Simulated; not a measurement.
# ZnGeP2: what the settings do to the optical spectrum

Aim: to see which settings the spectrum of ZnGeP2 depends on, and what each costs. The cell comes from an older database entry, whose edges can differ from later determinations, mostly by under a per cent.

Main program and level: unnamed code; DFT, PBE, plane-wave PAW, default files, scalar-relativistic, independent-particle optical response without local fields.

Report form: the programs' logs are mostly left out.

The database entry behind the starting cell differs from later determinations by our own check (c about 0.5 % long), so it need not match the best structure at ambient conditions.

### 1. The structure

It takes space group I-42d (No. 122, tetragonal). The conventional cell has a = 5.460 Å, b = 5.460 Å, c = 10.760 Å, α = 90.00°, β = 90.00°, γ = 90.00°. Nearest to Ge lie 4 P at 2.31 Å. Zn has 4 P at 2.40 Å nearest. P has 2 Ge at 2.31 Å and 2 Zn at 2.40 Å nearest. Farther neighbours are not listed.

Structure file:

```cif
data_structure
_symmetry_space_group_name_H-M 'P 1'
_symmetry_Int_Tables_number 1
_cell_length_a 6.6219
_cell_length_b 6.6219
_cell_length_c 6.6219
_cell_angle_alpha 131.306
_cell_angle_beta 131.306
_cell_angle_gamma 71.328
_cell_volume 160.39
loop_
_atom_site_label
_atom_site_type_symbol
_atom_site_fract_x
_atom_site_fract_y
_atom_site_fract_z
_atom_site_occupancy
Ge1 Ge 0.25000 0.75000 0.50000 1
Ge2 Ge 0.50000 0.50000 0.00000 1
Zn3 Zn 0.75000 0.25000 0.50000 1
Zn4 Zn 0.00000 0.00000 0.00000 1
P5 P 0.13900 0.62500 0.01400 1
P6 P 0.87500 0.86100 0.48600 1
P7 P 0.61100 0.12500 0.98600 1
P8 P 0.37500 0.38900 0.51400 1
```

### 2. Spectrum

The spectrum is a sum over vertical transitions between filled and empty bands at the fixed density, so many empty bands are needed.

File input.yaml:

```yaml
crystal:
  lattice:
    - [-2.73, 2.73, 5.38]
    - [2.73, -2.73, 5.38]
    - [2.73, 2.73, -5.38]
  atoms:
    - { symbol: Ge, position: [0.25, 0.75, 0.5] }
    - { symbol: Ge, position: [0.5, 0.5, 0.0] }
    - { symbol: Zn, position: [0.75, 0.25, 0.5] }
    - { symbol: Zn, position: [0.0, 0.0, 0.0] }
    - { symbol: P, position: [0.139, 0.625, 0.014] }
    - { symbol: P, position: [0.875, 0.861, 0.486] }
    - { symbol: P, position: [0.611, 0.125, 0.986] }
    - { symbol: P, position: [0.375, 0.389, 0.514] }
kpoints:
  mp_grid: { grid: [6, 6, 6] }
scf:
  occupations: { method: fixed }
hamiltonian:
  xc: pbe
  pseudopotentials: { kind: paw }
output:
  optics:
    e_range: [0, 14]
    de: 0.05
    sigma: 0.1
    nscf_kmesh: { grid: [6, 6, 6] }
    bands: { spectra_wanted_up_to: 14 }
```

Run with:

```console
$ dft run input.yaml --threads 4 --pin off --max-ram 8192MiB --backend cpu --events-out ev --progress --plain --runs-dir out
```

The job ended after 2.2 min (4 threads of Intel Xeon at 2.50GHz (Skylake/Cascade Lake), shared host; peak memory 1.9 GiB).

This step gave:

```
electronic dielectric constant ε∞, mean over x, y and z (by symmetry where fewer were run)                                                          : 12.23
absorption onset, first axis (α over 10⁴ cm⁻¹, or the direct gap if that lies higher)                                                               : 1.618 eV
main peak of Im epsilon, first axis                                                                                                                 : 4.432 eV
photocurrent from vertical transitions in a film 500 nm thick on a perfect mirror (two passes), AM1.5G, no front reflection, all carriers collected : 25.37 mA/cm²
least direct gap on the mesh                                                                                                                        : 1.485 eV
bands summed                                                                                                                                        : 85
spectra valid up to                                                                                                                                 : 19.72 eV
program's estimate of the k-sum error in Im epsilon                                                                                                 : 0.08 %
electrons in the f-sum                                                                                                                              : 32.75
```

The Im ε has structure finer than the step of the table below, so its rows give means over 0.25 eV, whole bins alone (the curve runs from 0 to 14 eV). Peaks (eV: height): E ∥ x or y 2.450: 14.1, 4.450: 19.7; E ∥ z 2.350: 14.9, 3.850: 24.1.

The Im ε by photon energy; means over each step:

```tsv
photon energy (eV)	E ∥ x or y	E ∥ z
1.00	0	0
1.25	5.7e-4	0.00344
1.50	0.174	0.313
1.75	0.894	1.12
2.00	2.21	3.23
2.25	9.55	12.1
2.50	13.6	12.6
2.75	12.0	11.4
3.00	11.6	11.6
3.25	12.4	13.7
3.50	13.2	16.5
3.75	15.9	22.0
4.00	18.1	22.4
4.25	18.7	18.1
4.50	19.2	15.7
4.75	16.5	12.7
5.00	14.8	10.8
5.25	15.3	11.3
5.50	13.6	12.0
5.75	10.4	11.9
6.00	8.99	10.2
6.25	8.01	8.29
6.50	7.03	7.52
6.75	6.23	6.60
7.00	5.31	5.29
7.25	4.52	4.68
7.50	3.70	3.98
7.75	3.19	3.26
8.00	3.05	2.82
8.25	2.94	2.57
8.50	2.79	2.61
8.75	2.49	2.36
9.00	2.26	2.14
9.25	2.07	1.87
9.50	1.94	1.80
9.75	1.82	1.81
10.00	1.63	1.68
10.25	1.48	1.49
10.50	1.36	1.45
10.75	1.18	1.29
11.00	1.06	1.16
11.25	0.977	1.05
11.50	0.906	0.965
11.75	0.867	0.924
12.00	0.788	0.870
12.25	0.760	0.824
12.50	0.725	0.772
12.75	0.639	0.673
13.00	0.552	0.572
13.25	0.515	0.516
13.50	0.477	0.467
13.75	0.443	0.438
```

### 3. Scissors of 0.4 eV

The gap is opened by hand; the transitions move up and the static response falls.

input.yaml: that of step 2 with these lines changed.

```diff
@@ -26,2 +26,3 @@
     sigma: 0.1
+    scissors: 0.4
     nscf_kmesh: { grid: [6, 6, 6] }
```

Run time: 2.2 min. Hardware: 4 threads; peak memory 1.9 GiB; 8.1 min of CPU time.

This step gave:

* electronic dielectric constant ε∞, mean over x, y and z (by symmetry where fewer were run): 11.17
* absorption onset, first axis (α over 10⁴ cm⁻¹, or the direct gap if that lies higher): 1.990 eV
* main peak of Im epsilon, first axis: 4.832 eV
* photocurrent from vertical transitions in a film 500 nm thick on a perfect mirror (two passes), AM1.5G, no front reflection, all carriers collected: 15.05 mA/cm²
* least direct gap on the mesh: 1.885 eV
* spectra valid up to: 20.12 eV

The runs together, line E ∥ x or y. The Im ε, E ∥ x or y by photon energy; read off at these points:

```tsv
photon energy (eV)	base run	scissors of 0.4 eV
1.250	0	0
1.500	0.110	0
1.750	0.890	0.00110
2.000	1.87	0.425
2.250	10.1	1.19
2.450	14.1	2.40
2.500	14.0	3.43
2.750	11.8	13.1
3.000	11.5	13.0
3.250	12.4	11.8
3.500	12.7	11.6
3.750	15.7	13.1
4.000	18.3	14.0
4.250	18.7	17.3
4.450	19.7	18.0
4.500	19.5	17.8
4.750	16.6	19.5
4.850	15.2	19.7
5.000	14.7	18.4
5.250	15.4	15.2
5.500	13.7	15.1
5.750	10.2	15.4
6.000	8.95	11.9
6.250	8.06	9.75
6.500	7.00	8.53
6.750	6.22	7.60
7.000	5.28	6.76
7.250	4.54	5.88
7.500	3.68	4.96
7.750	3.15	4.17
8.000	3.04	3.42
8.250	2.94	3.14
8.500	2.80	2.98
8.750	2.49	2.94
9.000	2.26	2.66
9.250	2.07	2.37
9.500	1.95	2.20
9.750	1.82	1.98
10.000	1.62	1.93
10.250	1.47	1.73
10.500	1.37	1.58
10.750	1.17	1.43
11.000	1.06	1.29
11.250	0.975	1.12
11.500	0.900	1.02
11.750	0.874	0.954
12.000	0.780	0.882
12.250	0.763	0.844
12.500	0.726	0.765
12.750	0.639	0.753
13.000	0.551	0.707
13.250	0.516	0.590
13.500	0.476	0.533
13.750	0.442	0.502
14.000	0.421	0.464
```

ε∞ goes from 12.2 to 11.2, the least direct gap goes from 1.49 to 1.89 eV, the onset goes from 1.62 to 1.99 eV and the main peak goes from 4.43 to 4.83 eV, at about the same cost.

### 4. Scissors of 0.8 eV

input.yaml: that of step 3 with these lines changed.

```diff
@@ -26,3 +26,3 @@
     sigma: 0.1
-    scissors: 0.4
+    scissors: 0.8
     nscf_kmesh: { grid: [6, 6, 6] }
```

It took 2.1 min on 4 threads; peak memory 1.9 GiB; 7.6 min of CPU time.

Numbers from this step:

| Property | Result |
| --- | --- |
| electronic dielectric constant ε∞, mean over x, y and z (by symmetry where fewer were run) | 10.30 |
| absorption onset, first axis (α over 10⁴ cm⁻¹, or the direct gap if that lies higher) | 2.370 eV |
| main peak of Im epsilon, first axis | 5.232 eV |
| photocurrent from vertical transitions in a film 500 nm thick on a perfect mirror (two passes), AM1.5G, no front reflection, all carriers collected | 8.013 mA/cm² |
| least direct gap on the mesh | 2.285 eV |
| spectra valid up to | 20.52 eV |

The runs together, line E ∥ x or y. The Im ε, E ∥ x or y by photon energy; read off at these points:

```tsv
photon energy (eV)	base run	scissors of 0.8 eV
1.250	0	0
1.500	0.110	0
1.750	0.890	0
2.000	1.87	0
2.250	10.1	0.0350
2.450	14.1	0.598
2.500	14.0	0.749
2.750	11.8	1.57
3.000	11.5	7.63
3.250	12.4	14.1
3.500	12.7	12.0
3.750	15.7	11.5
4.000	18.3	11.9
4.250	18.7	12.7
4.450	19.7	14.7
4.500	19.5	15.2
4.750	16.6	18.4
5.000	14.7	18.3
5.250	15.4	19.7
5.500	13.7	17.1
5.750	10.2	14.5
6.000	8.95	15.2
6.250	8.06	14.4
6.500	7.00	10.6
6.750	6.22	9.22
7.000	5.28	8.20
7.250	4.54	7.14
7.500	3.68	6.41
7.750	3.15	5.48
8.000	3.04	4.70
8.250	2.94	3.84
8.500	2.80	3.21
8.750	2.49	3.09
9.000	2.26	2.94
9.250	2.07	2.86
9.500	1.95	2.54
9.750	1.82	2.29
10.000	1.62	2.13
10.250	1.47	1.95
10.500	1.37	1.87
10.750	1.17	1.65
11.000	1.06	1.51
11.250	0.975	1.40
11.500	0.900	1.20
11.750	0.874	1.08
12.000	0.780	0.987
12.250	0.763	0.920
12.500	0.726	0.880
12.750	0.639	0.797
13.000	0.551	0.763
13.250	0.516	0.734
13.500	0.476	0.666
13.750	0.442	0.560
14.000	0.421	0.520
```

ε∞ goes from 12.2 to 10.3, the least direct gap goes from 1.49 to 2.29 eV, the onset goes from 1.62 to 2.37 eV and the main peak goes from 4.43 to 5.23 eV, at about the same cost.

### 5. Scissors of 1.2 eV

A scissors shift moves all empty bands up rigidly, as a cheap stand-in for the quasiparticle correction.

input.yaml: that of step 4 with these lines changed.

```diff
@@ -26,3 +26,3 @@
     sigma: 0.1
-    scissors: 0.8
+    scissors: 1.2
     nscf_kmesh: { grid: [6, 6, 6] }
```

Wall time 2.2 min (4 threads); peak memory 1.9 GiB; 8 min of CPU time.

Read-outs, printed or worked out from the files:

```
electronic dielectric constant ε∞, mean over x, y and z (by symmetry where fewer were run)                                                          : 9.587
absorption onset, first axis (α over 10⁴ cm⁻¹, or the direct gap if that lies higher)                                                               : 2.757 eV
main peak of Im epsilon, first axis                                                                                                                 : 5.632 eV
photocurrent from vertical transitions in a film 500 nm thick on a perfect mirror (two passes), AM1.5G, no front reflection, all carriers collected : 3.543 mA/cm²
least direct gap on the mesh                                                                                                                        : 2.685 eV
spectra valid up to                                                                                                                                 : 20.92 eV
```

The runs together, line E ∥ x or y. Im ε, E ∥ x or y against photon energy; read off at these points:

```tsv
photon energy (eV)	base run	scissors of 1.2 eV
1.250	0	0
1.500	0.110	0
1.750	0.890	0
2.000	1.87	0
2.250	10.1	0
2.450	14.1	0
2.500	14.0	1.1e-4
2.750	11.8	0.248
3.000	11.5	1.04
3.250	12.4	2.40
3.500	12.7	12.0
3.750	15.7	13.6
4.000	18.3	11.8
4.250	18.7	11.6
4.450	19.7	12.4
4.500	19.5	12.9
4.750	16.6	13.2
5.000	14.7	16.5
5.250	15.4	18.0
5.500	13.7	19.1
5.650	11.1	19.7
5.750	10.2	19.1
6.000	8.95	16.0
6.250	8.06	15.0
6.500	7.00	15.5
6.750	6.22	12.8
7.000	5.28	9.99
7.250	4.54	8.73
7.500	3.68	7.87
7.750	3.15	6.89
8.000	3.04	6.06
8.250	2.94	5.11
8.500	2.80	4.35
8.750	2.49	3.54
9.000	2.26	3.14
9.250	2.07	3.01
9.500	1.95	2.94
9.750	1.82	2.73
10.000	1.62	2.43
10.250	1.47	2.23
10.500	1.37	2.02
10.750	1.17	1.94
11.000	1.06	1.77
11.250	0.975	1.60
11.500	0.900	1.44
11.750	0.874	1.33
12.000	0.780	1.14
12.250	0.763	1.03
12.500	0.726	0.965
12.750	0.639	0.886
13.000	0.551	0.862
13.250	0.516	0.770
13.500	0.476	0.760
13.750	0.442	0.718
14.000	0.421	0.613
```

ε∞ goes from 12.2 to 9.59, the least direct gap goes from 1.49 to 2.69 eV, the onset goes from 1.62 to 2.76 eV and the main peak goes from 4.43 to 5.63 eV, at about the same cost.

### 6. Scissors of 1.6 eV

input.yaml: that of step 5 with these lines changed.

```diff
@@ -26,3 +26,3 @@
     sigma: 0.1
-    scissors: 1.2
+    scissors: 1.6
     nscf_kmesh: { grid: [6, 6, 6] }
```

Wall time 2.1 min (4 threads); peak memory 1.9 GiB.

This step gave:

* electronic dielectric constant ε∞, mean over x, y and z (by symmetry where fewer were run): 8.981
* absorption onset, first axis (α over 10⁴ cm⁻¹, or the direct gap if that lies higher): 3.146 eV
* main peak of Im epsilon, first axis: 6.032 eV
* photocurrent from vertical transitions in a film 500 nm thick on a perfect mirror (two passes), AM1.5G, no front reflection, all carriers collected: 1.236 mA/cm²
* least direct gap on the mesh: 3.085 eV
* bands summed: 83
* spectra valid up to: 20.51 eV
* electrons in the f-sum: 32.60

The runs together, line E ∥ x or y. Im ε, E ∥ x or y against photon energy; read off at these points:

```tsv
photon energy (eV)	base run	scissors of 1.6 eV
1.250	0	0
1.500	0.110	0
1.750	0.890	0
2.000	1.87	0
2.250	10.1	0
2.450	14.1	0
2.500	14.0	0
2.750	11.8	0
3.000	11.5	0.00760
3.250	12.4	0.597
3.500	12.7	1.36
3.750	15.7	5.22
4.000	18.3	13.8
4.250	18.7	12.4
4.450	19.7	11.8
4.500	19.5	11.6
4.750	16.6	11.7
5.000	14.7	13.0
5.250	15.4	14.7
5.500	13.7	18.0
5.750	10.2	17.9
6.000	8.95	19.7
6.050	8.73	19.7
6.250	8.06	17.8
6.500	7.00	14.7
6.750	6.22	15.1
7.000	5.28	15.1
7.250	4.54	11.1
7.500	3.68	9.49
7.750	3.15	8.35
8.000	3.04	7.34
8.250	2.94	6.60
8.500	2.80	5.68
8.750	2.49	4.84
9.000	2.26	4.00
9.250	2.07	3.30
9.500	1.95	3.13
9.750	1.82	2.95
10.000	1.62	2.91
10.250	1.47	2.60
10.500	1.37	2.32
10.750	1.17	2.17
11.000	1.06	1.96
11.250	0.975	1.90
11.500	0.900	1.69
11.750	0.874	1.55
12.000	0.780	1.41
12.250	0.763	1.25
12.500	0.726	1.10
12.750	0.639	1.00
13.000	0.551	0.940
13.250	0.516	0.882
13.500	0.476	0.820
13.750	0.442	0.763
14.000	0.421	0.743
```

ε∞ goes from 12.2 to 8.98, the least direct gap goes from 1.49 to 3.09 eV, the onset goes from 1.62 to 3.15 eV and the main peak goes from 4.43 to 6.03 eV, at about the same cost.

### 7. Scissors of 2 eV

input.yaml: that of step 6 with these lines changed.

```diff
@@ -26,3 +26,3 @@
     sigma: 0.1
-    scissors: 1.6
+    scissors: 2.0
     nscf_kmesh: { grid: [6, 6, 6] }
```

It took 2.2 min on 4 threads; peak memory 1.8 GiB; 7.8 min of CPU time.

Read-outs, printed or worked out from the files:

* electronic dielectric constant ε∞, mean over x, y and z (by symmetry where fewer were run): 8.461
* absorption onset, first axis (α over 10⁴ cm⁻¹, or the direct gap if that lies higher): 3.535 eV
* main peak of Im epsilon, first axis: 6.432 eV
* photocurrent from vertical transitions in a film 500 nm thick on a perfect mirror (two passes), AM1.5G, no front reflection, all carriers collected: 0.3958 mA/cm²
* least direct gap on the mesh: 3.485 eV
* bands summed: 82
* spectra valid up to: 20.50 eV
* electrons in the f-sum: 32.53

The runs together, line E ∥ x or y. The Im ε, E ∥ x or y by photon energy; read off at these points:

```tsv
photon energy (eV)	base run	scissors of 2 eV
1.0	0	0
1.5	0.110	0
2.0	1.87	0
2.5	14.0	0
3.0	11.5	0
3.5	12.7	0.110
4.0	18.3	1.87
4.5	19.5	14.0
5.0	14.7	11.5
5.5	13.7	12.7
6.0	8.95	18.3
6.5	7.00	19.5
7.0	5.28	14.7
7.5	3.68	13.7
8.0	3.04	8.95
8.5	2.80	7.00
9.0	2.26	5.29
9.5	1.95	3.68
10.0	1.62	3.04
10.5	1.37	2.80
11.0	1.06	2.26
11.5	0.900	1.95
12.0	0.780	1.62
12.5	0.726	1.37
13.0	0.551	1.06
13.5	0.476	0.900
14.0	0.421	0.780
```

ε∞ goes from 12.2 to 8.46, the least direct gap goes from 1.49 to 3.49 eV, the onset goes from 1.62 to 3.54 eV and the main peak goes from 4.43 to 6.43 eV, at about the same cost.

### 8. Cost and result

Times are for 4 threads of Intel Xeon at 2.50GHz (Skylake/Cascade Lake), shared host. The series side by side:

```tsv
no.	run	least direct gap on the mesh (eV)	absorption onset, first axis (α over 10⁴ cm⁻¹, or the direct gap if that lies higher) (eV)	electronic dielectric constant ε∞, mean over x, y and z (by symmetry where fewer were run)	main peak of Im epsilon, first axis (eV)	time	memory (GiB)
1	spectrum	1.485	1.618	12.23	4.432	2.2 min	1.9
2	scissors of 0.4 eV	1.885	1.990	11.17	4.832	2.2 min	1.9
3	scissors of 0.8 eV	2.285	2.370	10.30	5.232	2.1 min	1.9
4	scissors of 1.2 eV	2.685	2.757	9.587	5.632	2.2 min	1.9
5	scissors of 1.6 eV	3.085	3.146	8.981	6.032	2.1 min	1.9
6	scissors of 2 eV	3.485	3.535	8.461	6.432	2.2 min	1.8
```

### 9. Summary of results

| Quantity | Value |
| --- | --- |
| electronic dielectric constant ε∞, mean over x, y and z (by symmetry where fewer were run) (independent particles) | 12.2 |
| absorption onset, first axis (α over 10⁴ cm⁻¹, or the direct gap if that lies higher) | 1.62 eV |
| main peak of Im epsilon, first axis | 4.43 eV |
| photocurrent from vertical transitions in a film 500 nm thick on a perfect mirror (two passes), AM1.5G, no front reflection, all carriers collected | 25.4 mA/cm² |

ε∞ moves most in “scissors of 2 eV” (-31 %), “scissors of 1.6 eV” (-27 %) and “scissors of 1.2 eV” (-22 %). The absorption coefficient passes 10⁴ cm⁻¹ at 1.62 eV, in the infrared, so it absorbs across the visible. Across the runs of step 8 the least direct gap on the mesh runs from 1.49 eV (spectrum) to 3.49 eV (scissors of 2 eV). Excitons and phonon-assisted transitions are missing, and so are local fields; PBE gaps are as a rule too small, which pulls the onset down and ε∞ up. In the base run ε includes the program's bounded estimate of what the bands above those summed add.

[Logs are printed without paths, hosts, clocks, repeated set-up lines and the standing remarks that a program may print on its own settings, such as how far it seeks lower states.]

[Hosts, paths, dates, database ids (printed as entryN), source tags and the programs' standing remarks are cut or masked in the printed files.]
